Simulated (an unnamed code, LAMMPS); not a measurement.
**Molecular dynamics of glassy 58SiO2-21B2O3-11Na2O-11K2O (mol %) (65 atoms)**

Aim: follow glassy 58SiO2-21B2O3-11Na2O-11K2O (mol %) (65 atoms) for a short time with forces from DFT, then look at structure and electrons in the last frame.

Calculated with the unnamed code; Kohn-Sham DFT, PBE, PAW (set soft_2), plane waves.

### 1. The starting structure

The cell holds 65 atoms: 11 Si, 8 B, 4 Na, 4 K and 38 O. Its edges and angles: a = 9.639 Å, b = 9.639 Å, c = 9.639 Å, α = 90.0°, β = 90.0°, γ = 90.0°. 65 atoms (11 Si, 8 B, 4 Na, 4 K, 38 O) placed at random at 2.27 g/cm³, melted at 3000 K for 20 ps at fixed volume with the Buckingham and Coulomb pair potential of Guillot and Sator (Geochim. Cosmochim. Acta 71, 1249 (2007)) with the boron terms of Wang et al. (J. Non-Cryst. Solids 498, 294 (2018)). Quenched from 3000 K to 300 K at 20 K/ps and fixed volume, held 10 ps at zero pressure.

Before any run, some limits are plain. The quench rate of 20 K/ps far exceeds what a furnace or splat quench reaches, so expect more defects and frozen-in strain than in a real sample. The network of bonds at the start is that of the classical potential that made the cell, and needn't be the one that DFT or experiment would give. Sampling is at Γ alone, for a cell whose shortest periodic width is 10 Å.

### 2. The classical run that made the cell

A classical potential makes the cell.

This step: classical MD, Buckingham and Coulomb pair potential of Guillot and Sator (Geochim. Cosmochim. Acta 71, 1249 (2007)) with the boron terms of Wang et al. (J. Non-Cryst. Solids 498, 294 (2018)) (LAMMPS 22 Jul 2025 - Update 4).

The input, in.lmp:

```
# melt-quench of Si11B8Na4K4O38
units metal
atom_style charge
boundary p p p
region box block 0 9.7077 0 9.7077 0 9.7077
create_box 5 box
mass 1 28.0850   # Si
mass 2 10.8100   # B
mass 3 22.9898   # Na
mass 4 39.0983   # K
mass 5 15.9990   # O
create_atoms 1 random 11 94701 NULL overlap 1.5 maxtry 2000
create_atoms 2 random 8 94708 NULL overlap 1.5 maxtry 2000
create_atoms 3 random 4 94715 NULL overlap 1.5 maxtry 2000
create_atoms 4 random 4 94722 NULL overlap 1.5 maxtry 2000
create_atoms 5 random 38 94729 NULL overlap 1.5 maxtry 2000
pair_style buck/coul/long 9.0
pair_coeff * * 0.0 1.0 0.0
pair_coeff 1 5 50306.10 0.161 46.2978   # Si-O
pair_coeff 2 5 206941.81 0.124 35.0018   # B-O
pair_coeff 3 5 120303.80 0.17 0   # Na-O
pair_coeff 4 5 2284.77 0.29 0   # K-O
pair_coeff 5 5 9022.79 0.265 85.0921   # O-O
pair_coeff 2 2 484.40 0.35 0.0   # B-B
pair_coeff 1 2 337.70 0.29 0.0   # Si-B
set type 1 charge 1.89
set type 2 charge 1.4175
set type 3 charge 0.4725
set type 4 charge 0.4725
set type 5 charge -0.945
kspace_style pppm 1.0e-4
neigh_modify delay 0 every 1 check yes
thermo_style custom step time temp pe press density
thermo_modify norm yes
# [... 17 lines left out ...]
fix md all nvt temp 3000 300 0.1
run 135000 post no
unfix md
thermo 3333
fix md all npt temp 300 300 0.1 iso 0 0 1
run 10000 post no
unfix md
write_dump all custom glass.dump id type xs ys zs modify sort id
```

Started as:

```
> lmp -in in.lmp -log none -nocite
```

Numbers of over 12 decimals in the logs are rounded to 6 here.

What it wrote:

```text
LAMMPS (22 Jul 2025 - Update 4)
Created orthogonal box = (0 0 0) to (9.7077 9.7077 9.7077)
Created 11 atoms
Created 8 atoms
Created 4 atoms
Created 4 atoms
Created 38 atoms
PPPM initialization ...
  G vector (1/distance) = 0.32541567
  grid = 8 8 8
  estimated relative force accuracy = 6.5877775e-05
   Step          Time           Temp          PotEng         Press         Density
         0   0              0             -0.041506108    993447.42      2.2720112
       100   0.1            0             -10.017283     -23287.241      2.2720112
       118   0.118          0             -10.047983     -22482.547      2.2720112
Minimization stats:
  Stopping criterion = energy tolerance
  Energy initial, next-to-last, final =
    -0.0415061081887674  -10.0471518222657  -10.0479832285295
  Force two-norm initial, final = 279.5014 2.6879743
  Iterations, force evaluations = 118 192
[... 7 lines left out ...]
      3333   3.333          2730.9897     -9.6908187      71570.141      2.2720112
      6666   6.666          3066.257      -9.7927375      51451.518      2.2720112
      9999   9.999          2675.6897     -9.7336564      10284.795      2.2720112
     13332   13.332         3496.0984     -9.7851495      12499.673      2.2720112
     16665   16.665         2772.9398     -9.6849454      65881.706      2.2720112
[... 2 lines left out ...]
   Step          Time           Temp          PotEng         Press         Density
[... 12 lines left out ...]
   Step          Time           Temp          PotEng         Press         Density
[... 1 line left out ...]
    156651   156.651        306.15266     -10.196949      13345.077      2.3606466
    159984   159.984        307.76331     -10.188057      13487.871      2.3343914
    163317   163.317        281.43824     -10.185833     -9889.4982      2.363022
    166000   166            318.74024     -10.196667     -14640.778      2.3206431
```

### 3. Single point at the start

A single point comes first, to see the forces before anything moves.

The input, input.yaml:

```yaml
crystal:
  lattice:
    - [9.63941, 0.0, 0.0]
    - [0.0, 9.63941, 0.0]
    - [0.0, 0.0, 9.63941]
  atoms:
    - { symbol: Si, position: [0.48968, 0.05732, 0.20864] }
    - { symbol: Si, position: [0.17665, 0.14212, 0.30252] }
    - { symbol: Si, position: [0.88798, 0.84003, 0.54668] }
    - { symbol: Si, position: [0.71051, 0.09247, 0.61127] }
    - { symbol: Si, position: [0.15868, 0.99773, 0.60312] }
    - { symbol: Si, position: [0.49841, 0.37141, 0.85606] }
    - { symbol: Si, position: [0.72884, 0.72256, 0.06524] }
    - { symbol: Si, position: [0.80943, 0.03127, 0.93548] }
    - { symbol: Si, position: [0.21938, 0.25501, 0.80094] }
    - { symbol: Si, position: [0.66282, 0.67621, 0.59936] }
    - { symbol: Si, position: [0.12848, 0.06034, 0.01221] }
    - { symbol: B, position: [0.84034, 0.459, 0.05067] }
    - { symbol: B, position: [0.38959, 0.9143, 0.94713] }
    - { symbol: B, position: [0.74312, 0.38942, 0.6446] }
    - { symbol: B, position: [0.64645, 0.25697, 0.09934] }
    - { symbol: B, position: [0.50775, 0.65739, 0.87021] }
    - { symbol: B, position: [0.55729, 0.79271, 0.32571] }
    - { symbol: B, position: [0.43614, 0.97966, 0.67029] }
    - { symbol: B, position: [0.97336, 0.39208, 0.80959] }
    - { symbol: Na, position: [0.73621, 0.5303, 0.32096] }
    - { symbol: Na, position: [0.9524, 0.383, 0.45507] }
    - { symbol: Na, position: [0.44342, 0.55478, 0.13914] }
    - { symbol: Na, position: [0.8079, 0.00222, 0.25982] }
    - { symbol: K, position: [0.06257, 0.69299, 0.86604] }
    - { symbol: K, position: [0.23513, 0.62662, 0.52444] }
    - { symbol: K, position: [0.1477, 0.69348, 0.1771] }
    - { symbol: K, position: [0.43877, 0.39259, 0.42072] }
    - { symbol: O, position: [0.73602, 0.3809, 0.11588] }
    - { symbol: O, position: [0.52806, 0.29298, 0.00386] }
    - { symbol: O, position: [0.92357, 0.73674, 0.42034] }
    - { symbol: O, position: [0.81227, 0.98702, 0.52112] }
    - { symbol: O, position: [0.34162, 0.10334, 0.26917] }
    - { symbol: O, position: [0.80135, 0.74843, 0.66503] }
    - { symbol: O, position: [0.63537, 0.38075, 0.75742] }
    - { symbol: O, position: [0.1577, 0.30476, 0.32841] }
    - { symbol: O, position: [0.42558, 0.7189, 0.30982] }
    - { symbol: O, position: [0.74203, 0.25108, 0.56589] }
    - { symbol: O, position: [0.64216, 0.65092, 0.93984] }
    - { symbol: O, position: [0.77528, 0.87914, 0.0027] }
    - { symbol: O, position: [0.12541, 0.0628, 0.44206] }
    - { symbol: O, position: [0.98311, 0.04077, 0.92856] }
    - { symbol: O, position: [0.93378, 0.4046, 0.94742] }
    - { symbol: O, position: [0.08509, 0.06948, 0.17579] }
    - { symbol: O, position: [0.87726, 0.40255, 0.702] }
    - { symbol: O, position: [0.70563, 0.51675, 0.559] }
    - { symbol: O, position: [0.31819, 0.93847, 0.60135] }
    - { symbol: O, position: [0.20784, 0.20438, 0.96816] }
    - { symbol: O, position: [0.23333, 0.93156, 0.97434] }
    - { symbol: O, position: [0.43347, 0.52762, 0.87871] }
    - { symbol: O, position: [0.03274, 0.89152, 0.62188] }
    - { symbol: O, position: [0.5493, 0.93807, 0.31254] }
    - { symbol: O, position: [0.85294, 0.59746, 0.08339] }
    - { symbol: O, position: [0.76256, 0.06027, 0.77466] }
    - { symbol: O, position: [0.37738, 0.29349, 0.76789] }
    - { symbol: O, position: [0.53648, 0.68982, 0.71964] }
    - { symbol: O, position: [0.65793, 0.73621, 0.21378] }
    - { symbol: O, position: [0.42161, 0.98112, 0.81269] }
    - { symbol: O, position: [0.15617, 0.12994, 0.70574] }
    - { symbol: O, position: [0.1125, 0.38582, 0.77153] }
    - { symbol: O, position: [0.46023, 0.98673, 0.06101] }
    - { symbol: O, position: [0.74021, 0.14896, 0.03644] }
    - { symbol: O, position: [0.55216, 0.04308, 0.60734] }
    - { symbol: O, position: [0.43042, 0.76825, 0.94091] }
    - { symbol: O, position: [0.58701, 0.1937, 0.2213] }
    - { symbol: O, position: [0.62005, 0.7595, 0.46123] }
kpoints:
  mp_grid: { grid: [1, 1, 1] }
hamiltonian:
  xc: pbe
scf:
  occupations: { method: fixed }
output:
  forces: true
  stress: true
```

Started as:

```
> dft run input.yaml --threads 4 --pin off --max-ram 8192MiB --backend cpu --events-out ev --progress --plain --runs-dir out
```

What it wrote:

```text
Engine: dft, aarch64-unknown-linux-gnu
Pseudopotentials: kind: paw
Pseudopotential: Si, paw, valence charge 4, recommended cutoff 420 eV (normal), Si.paw
Pseudopotential: B, paw, valence charge 3, recommended cutoff 420 eV (normal), B.paw
Pseudopotential: Na, paw, valence charge 9, recommended cutoff 420 eV (normal), Na.paw
Pseudopotential: K, paw, valence charge 9, recommended cutoff 420 eV (normal), K.paw
Pseudopotential: O, paw, valence charge 6, recommended cutoff 420 eV (normal), O.paw
[... 5 lines on functional and potentials left out ...]
Crystal: 65 atoms, lattice volume = 895.677 Å³
Basis set: ecut = 420 eV, 17461 PW (Γ), exchange–correlation on 144×144×144 points (8 copies of the dense FFT grid, shifted against one another)
Bands: 249, of which v1, the nominal top of the filled ones, is band 184 counted from 1 (183 counted from 0)
Symmetry: 1 space group operations
Space group: P1 (ITA 1), of the structure as read, at distance tolerance 9.6e-5 Å
k-points: 1
[... 11 lines on functional and potentials left out ...]
Initial density: superposition of atomic densities (neutral atoms: chi_scale 0, normalization atom), corrected by the library's trained network
Initial wavefunctions: pseudopotential atomic-orbital guess
Functional: x = pbe(κ = 0.804, μ = 0.219515), c = pbe(β = 0.066725)
SCF iter   1: F=—  HF=-41959.078069 eV  |F-HF|=—  |Δ(HF+E_count)|=         —  Δρ=3.09e-3  dr2=1.55e-1  ethr=1.77e-3  ⟨swp⟩=6.0  Hψ=813  notcnv=0  defer=63
preconditioner: auto → Resta (q_TF=auto, 2.352 Å⁻¹)  ε∞=2.9  [insulator: Δε(μ)=2.073 eV  Ē_g=16.834 eV  n_scr=202 (ndim 8)  ℏωp=23.3 eV  f_vac=0.166  ε∞_Penn≈2.9]
SCF iter   2: F=—  HF=-41959.054612 eV  |F-HF|=—  |Δ(HF+E_count)|=   2.35e-2  Δρ=1.86e-3  dr2=3.63e-2  ethr=4.22e-5  ⟨swp⟩=3.0  Hψ=396  notcnv=0  defer=63
SCF iter   3: F=—  HF=-41959.050462 eV  |F-HF|=—  |Δ(HF+E_count)|=   4.15e-3  Δρ=7.93e-4  dr2=1.11e-2  ethr=9.85e-6  ⟨swp⟩=4.0  Hψ=326  notcnv=0  defer=52
automatic band count: iteration 3 solves 238 bands in place of 249: the levels show a gap, and the empty bands left out lie too high to hold charge; the band table lists the bands solved (type scf.n_extra_bands for more)
SCF iter   4: F=—  HF=-41959.049153 eV  |F-HF|=—  |Δ(HF+E_count)|=   1.31e-3  Δρ=4.12e-4  dr2=1.59e-3  ethr=3.01e-6  ⟨swp⟩=4.0  Hψ=326  notcnv=0  defer=52
SCF iter   5: F=—  HF=-41959.049059 eV  |F-HF|=—  |Δ(HF+E_count)|=   9.36e-5  Δρ=1.96e-4  dr2=3.41e-4  ethr=4.32e-7  ⟨swp⟩=3.0  Hψ=327  notcnv=0  defer=52
SCF iter   6: F=—  HF=-41959.049098 eV  |F-HF|=—  |Δ(HF+E_count)|=   3.80e-5  Δρ=5.39e-5  dr2=3.32e-5  ethr=9.28e-8  ⟨swp⟩=3.0  Hψ=325  notcnv=0  defer=52
SCF iter   7: F=—  HF=-41959.050093 eV  |F-HF|=—  |Δ(HF+E_count)|=   9.95e-4  Δρ=2.51e-5  dr2=5.49e-6  ethr=9.03e-9  ⟨swp⟩=2.0  Hψ=421  notcnv=0  defer=52
SCF iter   8: F=—  HF=-41959.050096 eV  |F-HF|=—  |Δ(HF+E_count)|=   3.04e-6  Δρ=9.30e-6  dr2=8.36e-7  ethr=1.49e-9  ⟨swp⟩=2.0  Hψ=356  notcnv=0  defer=52
SCF iter   9: F=-41959.050096 eV  HF=-41959.050096 eV  |F-HF|=4.98e-8  |Δ(HF+E_count)|=   6.23e-7  Δρ=3.00e-6  dr2=8.82e-8  ethr=2.72e-11  ⟨swp⟩=3.0  Hψ=862  notcnv=0
SCF 1 converged in 9 iterations: F = -41959.050096 eV  dr2 = 8.82e-8
  greatest PAW one-centre occupation: 0.999 electrons in one spin orbital (limit 2), on the Na atom at site 19 (counted from 0), in its partial waves of l = 0
SCF converged after 9 iterations
Free energy (F): -41959.050096 eV
Harris-Foulkes:  -41959.050096 eV  (|F-HF|=4.98e-8)
Internal energy: -41959.050096 eV  (E = F + TS)
E sigma→0 (E₀):  -41959.050096 eV
Fermi energy:    4.283027 eV
--- Per-component energies (eV) ---
  E_band       = -2554.158328
  E_kinetic    = 9116.021288
  E_local      = -28805.902976  (includes V_loc(G=0)·N_el)
  E_nonlocal   = 2686.184922
  E_hartree    = 10718.036854
  E_xc         = -4374.461234
  E_vxc        = -5270.885665  (∫ρ·V_xc dr)
  E_paw        = -16486.260813  (= ΣΔE_a)
  E_vpaw       = -1715.737728  (= ΣTr[D̂ρ^β])
  E_aug_tail   = 0.096739  (compensation charges beyond the density's cutoff)
  E_ewald      = -14812.764875
  E_smearing   = -0.000000  (= −TS)
  E_closure    = -0.000000  (closes the sum)
  Σ components = -41959.050096   (vs F -41959.050096, Δ=0.00e0)
--- Forces (eV/Å), atoms counted from 1 ---
  atom   1  Si    -1.53411006    -2.83739893    -0.70990877
  atom   2  Si     1.80698274     0.20029971     0.35564774
  atom   3  Si     0.07573205    -1.97105693    -0.56886819
  atom   4  Si     0.81380279    -1.31142424     2.56912699
  atom   5  Si     0.99912819     1.92123678    -2.88052536
  atom   6  Si     2.55101008     0.62162533     0.00989829
  atom   7  Si    -2.15888335     0.80992745    -1.95223682
  atom   8  Si    -0.53233347     1.82625633    -0.77638458
  atom   9  Si    -0.38143978    -1.89167249     1.73863910
  atom  10  Si    -2.53889889     0.99098971     1.89263988
  atom  11  Si     1.03698702    -0.61459919    -0.62096157
  atom  12  B     -1.17350341    -1.99739678    -1.81033599
  atom  13  B      1.22478882    -0.19182871    -0.48962745
  atom  14  B     -3.08504929    -0.38116628     2.27020770
[...]
atom  64  O      1.16448600     1.70019308     0.58772029
  atom  65  O      0.61224394    -0.72052729     0.59833032
  max |Σ_I F_I| component: 2.28e-4 eV/Å
--- Stress (GPa, compression-positive) ---
       -1.811403       0.304576       1.557625
        0.304575      -2.585448       0.408762
        1.557620       0.408761      -2.366424
  P = ⅓ Tr σ = -2.2544 GPa (-22.544 kbar)
```

Wall time 4.6 s (4 threads of Arm Neoverse V2, shared host); peak memory 0.99 GiB; 17 s of CPU time.

The run gave:

```
free energy            : -41959.0501 eV
free energy per atom   : -645.5238 eV/atom
SCF cycles             : 9
pressure               : -2.254 GPa
r.m.s. force component : 1.159 eV/Å
longest force          : 3.849 eV/Å
Fermi energy           : 4.283 eV
```

The r.m.s. force component of 1.2 eV/Å and the pressure of -2.3 GPa set the starting point.

Length of the force by element:

```
element  coordination  atoms  mean length of the force (eV/Å)  spread  least  most
      B           all      8                             2.82   0.719   1.33  3.85
      K           all      4                            0.960   0.111  0.768  1.04
     Na           all      4                            0.840   0.328  0.300  1.18
      O           all     38                             1.54   0.663  0.113  2.98
     Si           all     11                             2.62   0.678   1.36  3.60
```

(Continued in part 2 of 3.)

[Logs are printed without paths, hosts, clocks, repeated set-up lines and the standing remarks that a program may print on its own settings, such as how far it seeks lower states.]

[Hosts, paths, dates, database ids (printed as entryN), source tags and the programs' standing remarks are cut or masked in the printed files.]
